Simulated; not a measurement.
# Ta_Al in Al2HgS4 (I-4): charge-transition levels and formation energies

Aim: at which Fermi levels does Ta_Al in Al2HgS4 (I-4) change its charge? The model is a cell of 56 host atoms with 1 Al taken out and 1 Ta put in.

Calculated with an electronic-structure code; place-levels on PBEsol runs: charge-transition levels and formation energies with image-charge correction and potential alignment at the atomic sites.

**1. The structure**

The cell holds 56 atoms: 15 Al, 8 Hg, 32 S and 1 Ta. Its edges and angles: a = 12.839 Å, b = 12.839 Å, c = 12.839 Å, α = 129.2°, β = 129.2°, γ = 74.7°. It derives from Al2HgS4 (space group I-4). Nearest the centre at fractional (0.625, 0.375, 0.750): Ta36 at 0.00 Å, S54 at 2.26 Å, S39 at 2.26 Å, S14 at 2.26 Å, S41 at 2.26 Å, Al44 at 3.75 Å, Hg45 at 3.75 Å, Al9 at 3.75 Å.

Structure file:

```xyz
56
Lattice="-5.5083 5.5083 10.2057 5.5083 -5.5083 10.2057 5.5083 5.5083 -10.2057" Properties=species:S:1:pos:R:3 pbc="T T T"
Al    2.7542    0.0000    2.5514
Al    0.0000    0.0000    5.1028
Hg    0.0000    0.0000    0.0000
S     1.2609   -1.2552    3.7011
S     1.4932    4.0094   -1.4017
S     1.4989    1.4932    1.4017
S     1.2552    1.2609    6.5045
Al    5.5083    2.7542   -2.5514
Al    2.7542    2.7542    0.0000
Hg    2.7542    2.7542   -5.1028
S     4.0151    1.4989   -1.4017
S     4.2474    6.7635   -6.5045
S     4.2531    4.2474   -3.7011
S     4.0094    4.0151    1.4017
Al    5.5083   -2.7542    7.6542
Al    2.7542   -2.7542   10.2057
Hg    2.7542   -2.7542    5.1028
S     4.0151   -4.0094    8.8039
S     4.2474    1.2552    3.7011
S     4.2531   -1.2609    6.5045
S     4.0094   -1.4932   11.6074
Al    8.2625    0.0000    2.5514
Al    5.5083    0.0000    5.1028
Hg    5.5083    0.0000    0.0000
S     6.7692   -1.2552    3.7011
S     7.0015    4.0094   -1.4017
S     7.0072    1.4932    1.4017
S     6.7635    1.2609    6.5045
Al    0.0000    2.7542    7.6542
Al   -2.7542    2.7542   10.2057
Hg   -2.7542    2.7542    5.1028
S    -1.4932    1.4989    8.8039
S    -1.2609    6.7635    3.7011
S    -1.2552    4.2474    6.5045
S    -1.4989    4.0151   11.6074
Ta    2.7542    5.5083    2.5514
Al    0.0000    5.5083    5.1028
Hg    0.0000    5.5083    0.0000
S     1.2609    4.2531    3.7011
S     1.4932    9.5177   -1.4017
S     1.4989    7.0015    1.4017
S     1.2552    6.7692    6.5045
Al    2.7542    0.0000   12.7571
Al    0.0000    0.0000   15.3085
Hg    0.0000    0.0000   10.2057
S     1.2609   -1.2552   13.9068
S     1.4932    4.0094    8.8039
S     1.4989    1.4932   11.6074
S     1.2552    1.2609   16.7102
Al    5.5083    2.7542    7.6542
Al    2.7542    2.7542   10.2057
Hg    2.7542    2.7542    5.1028
S     4.0151    1.4989    8.8039
S     4.2474    6.7635    3.7011
S     4.2531    4.2474    6.5045
S     4.0094    4.0151   11.6074
```

Screening for the image-charge correction: ε∞ = (6.12, 6.12, 5.71), ε0 = (10.48, 10.48, 9.47), computed on the host (DFPT, PBEsol).

The cell's shortest repeat is 11.0 Å.

**2. The runs of each charge state**

A transition level is the Fermi level at which two charge states cost the same, so each charge needs its own total energy, at its own relaxed structure.

The atoms start from small random displacements, which break the site symmetry. Forces are taken at one point at (¼, ¼, ¼). The cell holds 1 electron more than the neutral one, with a uniform background that keeps it neutral on the whole. The electron count is odd, so at least one spin is unpaired; this run locks the moment at 1 μB.

One state's input; the others differ in charge, spin, start and seed, and in occupations where the table says so.

File qm1_M1.relax/input.yaml:

```yaml
crystal:
  lattice:
    - [-2.75415189, 2.75415189, 5.10282578]
    - [2.75415189, -2.75415189, 5.10282578]
    - [2.75415189, 2.75415189, -5.10282578]
  atoms:
    - { symbol: Al, position: [0.25, 0.75, 0.5] }
    - { symbol: Al, position: [0.5, 0.5, 0.0] }
    - { symbol: Hg, position: [0.0, 0.0, 0.0] }
    - { symbol: S, position: [0.13477845, 0.59156486, 0.00103587] }
    - { symbol: S, position: [0.59052899, 0.13374258, 0.99896413] }
    - { symbol: S, position: [0.40843514, 0.40947101, 0.54321359] }
    - { symbol: S, position: [0.86625742, 0.86522155, 0.45678641] }
  supercell: [2, 2, 2]
  defects: [{ substitution: { at: 35, symbol: Ta } }]
total_charge: -1
basis:
  ecutwfc: 420
  xc_grid: 2
hamiltonian:
  xc: pbesol
kpoints:
  mp_grid: { grid: [1, 1, 1], shift: [0.25, 0.25, 0.25] }
magnetization:
  spin_polarized: true
  initial_magnetization: 1
  spin_locking: { lock_magnetization: hard }
scf:
  occupations: { method: fixed }
  max_iter: 100
output:
  forces: true
  charged_corrections: { epsilon: [6.12, 6.12, 5.71], static_epsilon: [10.48, 10.48, 9.47] }
relax:
  f_tol: 0.02
  max_steps: 80
  random_displacement: { seed: 4656 }
checkpoint:
  write: "../qm1_M1.relax.run"
  compress: false
  write_wavefunctions: true
  write_every: 100000
```

Started as:

```bash
dft run input.yaml --threads 4 --pin off --max-ram 6594MiB --backend cpu --events-out ev --progress --plain --runs-dir out
```

The run of this state that the levels use, under PBEsol:

File qm1_M1.point/input.yaml:

```yaml
crystal:
  checkpoint: "../qm1_M1.relax.run"
  host: checkpoint
total_charge: -1
basis:
  ecutwfc: 420
  xc_grid: 2
hamiltonian:
  xc: pbesol
kpoints:
  mp_grid: { grid: [1, 1, 1], shift: [0.25, 0.25, 0.25] }
magnetization:
  spin_polarized: true
  initial_magnetization: 1
  spin_locking: { lock_magnetization: hard }
scf:
  occupations: { method: fixed }
  max_iter: 100
output:
  forces: true
  eigenvalues: true
  charged_corrections:
    epsilon: [6.12, 6.12, 5.71]
    static_epsilon: [10.48, 10.48, 9.47]
    defect_position: [0.625, 0.375, 0.75]
  eigenstates: { localisation: true }
  populations: true
  efg: {}
checkpoint:
  read: "../qm1_M1.relax.run"
  write: "../qm1_M1.point.run"
  compress: false
  write_wavefunctions: false
  write_every: 100000
```

Relaxations under PBEsol at one point at (¼, ¼, ¼); times on 4 threads of Arm Neoverse V1, shared host:

```
charge  moment (μB)  occupations    outcome  steps  largest displacement against the far atoms (Å)     time
    −1            1        fixed  converged      6                                            0.13  3.3 min
     0            0        fixed  converged      6                                            0.10     83 s
    +1            1        fixed  converged      5                                            0.17  2.6 min
    +2            0        fixed  converged      7                                            0.31     96 s
```

Single points under PBEsol at one point at (¼, ¼, ¼); times on 4 threads of Arm Neoverse V1, shared host:

```
charge  moment (μB)  occupations    outcome  time
    −1            1        fixed  converged  39 s
     0            0        fixed  converged  17 s
    +1            1        fixed  converged  39 s
    +2            0        fixed  converged  17 s
```

Distances (Å) from Ta36 to the nearest atoms after relaxation with PBEsol:

```
charge  moment (μB)      1.      2.      3.      4.       5.       6.
    −1            1  S 2.32  S 2.32  S 2.32  S 2.32  Al 3.79  Al 3.80
     0            0  S 2.30  S 2.30  S 2.30  S 2.30  Al 3.83  Al 3.83
    +1            1  S 2.31  S 2.31  S 2.31  S 2.31  Al 3.84  Al 3.84
    +2            0  S 2.28  S 2.28  S 2.28  S 2.28  Al 3.83  Al 3.83
```

**3. place-levels, PBEsol**

A charged cell interacts with its images and the background, and its potential has another zero than the host's. place-levels removes the first by a point-charge model, screened by the static dielectric constant since the ions have relaxed around the charge, and the second by comparing potentials at atoms far from the defect.

The host is a run of the defect-free crystal in the same cutoffs, grids and k-points, so that basis and sampling errors cancel in part in the differences. The host is run in a cell of 7 atoms on a matching mesh. Its band edges are searched through the zone by a band path, so the gap is smaller than, or equal to, that on the mesh. Chemical potentials are energies per atom of Al (fcc) and Ta (bcc), run with the same functional and cutoff.

File levels.point.yaml:

```yaml
host:
  run: host.point.run
states: [qm1_M1.point.run, q0.point.run, qp1_M1.point.run, qp2.point.run]
geometry_from:
  qm1_M1.point.run: qm1_M1.relax.run
  q0.point.run: q0.relax.run
  qp1_M1.point.run: qp1_M1.relax.run
  qp2.point.run: qp2.relax.run
  host.point.run: host.relax.run
chemical_potentials:
  Al:
    energy: -524.553864
    dataset: <sha256 of the dataset>
  Ta:
    energy: -9806.494772
    dataset: "<sha256 of the dataset>"
```

Started as:

```bash
dft place-levels levels.point.yaml -- --threads 4 --pin off --max-ram 6594MiB
```

Numbers of over 12 decimals in the logs are rounded to 6 here.

The program printed:

```text
[... repeated set-up lines and file paths are left out, and long positions are rounded to six places ...]
(+2/+1) 1.336 eV above the valence edge, 0.807 eV under the conduction edge
(+1/0) 2.155 eV above the valence edge (+2.228 eV without the band-filling correction), in the conduction band; not on the lower envelope
(0/-1) 2.142 eV above the valence edge (+2.789 eV without the band-filling correction), 0.000 eV under the conduction edge; not on the lower envelope
(+1/-1) 2.149 eV above the valence edge (+2.509 eV without the band-filling correction), in the conduction band: charges between them are lowest nowhere
formation energy of charge +2: -0.865 eV with the Fermi level at the valence edge
formation energy of charge +1: +0.470 eV with the Fermi level at the valence edge
formation energy of charge 0: +2.625 eV with the Fermi level at the valence edge
formation energy of charge -1: +4.768 eV with the Fermi level at the valence edge
  edges by pbesol, gap 2.142 eV; the host is sampled to repeats of 15.58 Å
  the defect's cells are sampled to repeats of 15.58 Å, like sampling
  charge +2: -155392.8708 eV with its correction of +1.012 eV, at epsilon [10.48, 10.48, 9.47], aligned at sites: +0.1258 eV, mean over 31 atomic sites at or beyond 5.51 Å from the defect at [0.6250, 0.3750, 0.7500], with +0.000000 for the charge's moments [...]
  charge +1: -155386.5800 eV with its correction of +0.350 eV, at epsilon [10.48, 10.48, 9.47], aligned at sites: +0.1602 eV, mean over 31 atomic sites at or beyond 5.51 Å from the defect at [0.6250, 0.3750, 0.7500], with +0.000000 for the charge's moments [...]
  charge 0: +0.000 eV for its dipole among its images, +0.000 omitted
  charge -1: -155371.6522 eV with its correction of -0.033 eV, at epsilon [10.48, 10.48, 9.47], aligned at sites: +0.2234 eV, mean over 31 atomic sites at or beyond 5.51 Å from the defect at [0.6250, 0.3750, 0.7500], with +0.000000 for the charge's moments [...]
  of states[3] (qp2.point.run): how wide its charge is, is not read beside other atoms or cores, and a band state would take no correction. [...]
  of states[2] (qp1_M1.point.run): how wide its charge is, is not read beside other atoms or cores, and a band state would take no correction. [...]
  of states[1] (q0.point.run): a band-filling correction moves a carrier to the host's band edge, which changes its energy by -0.073 eV; its displacements don't fall off away from the defect: farther atoms stand 0.041 Å off the host's places. [...]
  of states[0] (qm1_M1.point.run): how wide its charge is, is not read beside other atoms or cores, and a band state would take no correction. [...]
```

Wall time 0.23 s (4 threads of Arm Neoverse V1, shared host).

Levels between the charges placed, in eV above the valence top:

```
        gap (eV)  (+2/+1)  (+1/0)  (0/−1)
PBEsol      2.14     1.34    2.16    2.14
```

Corrections by state:

```
charge  moment (μB)  image terms and alignment (eV)  band filling (eV)                                 ε used  over the lowest of its charge, as the program ranks them, band filling apart (eV)
    +2          0.0                           1.012                  -  principal values (9.47, 10.48, 10.48)                                                                              0.000
    +1          1.0                           0.350                  -  principal values (9.47, 10.48, 10.48)                                                                              0.000
     0          0.0                           0.000             -0.073                                      -                                                                              0.000
    −1          1.0                          -0.033             -0.720  principal values (9.47, 10.48, 10.48)                                                                              0.000
```

From the program's caveats on the states, each cut to its opening words:

- charge +2, +1 (1 μB), −1 (1 μB): how wide its charge is, is not read beside other atoms or cores, and a band state would take no correction
- charge +2: its displacements don't fall off away from the defect: farther atoms stand 0.036 Å off the host's places
- charge +1 (1 μB): its displacements don't fall off away from the defect: farther atoms stand 0.017 Å off the host's places
- charge 0: a band-filling correction moves a carrier to the host's band edge, which changes its energy by -0.073 eV
- charge 0: its displacements don't fall off away from the defect: farther atoms stand 0.041 Å off the host's places
- charge −1 (1 μB): a band-filling correction moves a carrier to the host's band edge, which changes its energy by -0.720 eV
- charge −1 (1 μB): its alignment with the host at atomic sites is doubtful: the mean over the far sites moves by -0.0620 eV from their farther parts to their nearer, more than [...]
- charge −1 (1 μB): its displacements don't fall off away from the defect: farther atoms stand 0.074 Å off the host's places

Chemical potentials of the elements' reference phases, run alike. Formation energy by charge state (elemental references; gap 2.14 eV):

```
charge  at valence top (eV)  at conduction bottom (eV)  correction included (eV)
    +2                -0.87                       3.42                      1.01
    +1                 0.47                       2.61                      0.35
     0                 2.63                       2.63                     -0.07
    −1                 4.77                       2.63                     -0.75
```

```
Fermi level (eV)  lowest formation energy (eV)
            0.00                         -0.87
            0.19                         -0.48
            0.39                         -0.09
            0.58                          0.30
            0.78                          0.69
            0.97                          1.08
            1.17                          1.47
            1.36                          1.83
            1.56                          2.03
            1.75                          2.22
            1.95                          2.42
            2.14                          2.61
```

The lowest state changes at 1.34 eV (+2/+1) above the valence top. The formation energy turns negative for some Fermi levels (elemental references), which would push the Fermi level away from there.

**4. What came out**

| Property | Result |
| --- | --- |
| gap of the host | 2.14 eV (PBEsol) |
| level (plus 2/plus 1) | 1.34 eV above the valence top |
| level (plus 1/0) | 2.16 eV above the valence top, past the conduction bottom, not a change between lowest states (2.23 eV above the valence top without the band-filling term) |
| level (0/minus 1) | 2.14 eV above the valence top, at the conduction bottom, not a change between lowest states (2.79 eV above the valence top without the band-filling term) |
| lowest of the charges placed, just above the valence top (0.02 eV) | +2 |
| lowest of the charges placed, just below the conduction bottom (0.02 eV) | +1 |
| lowest formation energy at mid-gap of the charges run, elemental references | 1.28 eV |

**Reading.** Of the charges placed (−1, 0, +1 and +2), the lowest changes at 1.34 eV (+2/+1) above the valence top, in a gap of 2.14 eV. Charges above +2 were not placed, so these runs say nothing of levels that involve them. States placed: +2 at 0 μB; +1 at 1 μB; 0 at 0 μB; −1 at 1 μB. Other spin states or structures, where not listed, weren't placed. The program finds carriers beyond a band edge of the host and adds a band-filling term at charge −1 (-0.72 eV) and 0 (-0.07 eV); steps to such a charge show no bound level, and a defect level inside a band would be read the same way. Ta is taken at its element; compounds, which aren't counted here, bound the chemical potentials and would shift these formation energies. Charge 0 ran without spin polarisation alone, with filled and empty levels under 1 eV apart; a triplet, if lower, would move its levels. The program doubts the alignment of potentials for at least one state, a sign that the cell is small. Keep in mind: one k-point off the zone centre stands for the whole zone; PBEsol makes the gap too small and tends to spread out bound carriers; spin–orbit coupling, which can matter with heavy atoms, is left out.

[Logs are printed without paths, hosts, clocks, repeated set-up lines and the standing remarks that a program may print on its own settings, such as how far it seeks lower states.]

[Hosts, paths, dates, database ids (printed as entryN), source tags and the programs' standing remarks are cut or masked in the printed files.]

[Where a table of states has a column of steps, it counts the stored structures, which are thinned; the runs took as many ionic steps or more.]

[A defect's name tells the site on which it was built; relaxed atoms can leave that site.]

[For some hosts the program warned that the k-mesh of the response run may be too coarse for force constants and the static dielectric constant; such warnings are not shown here.]
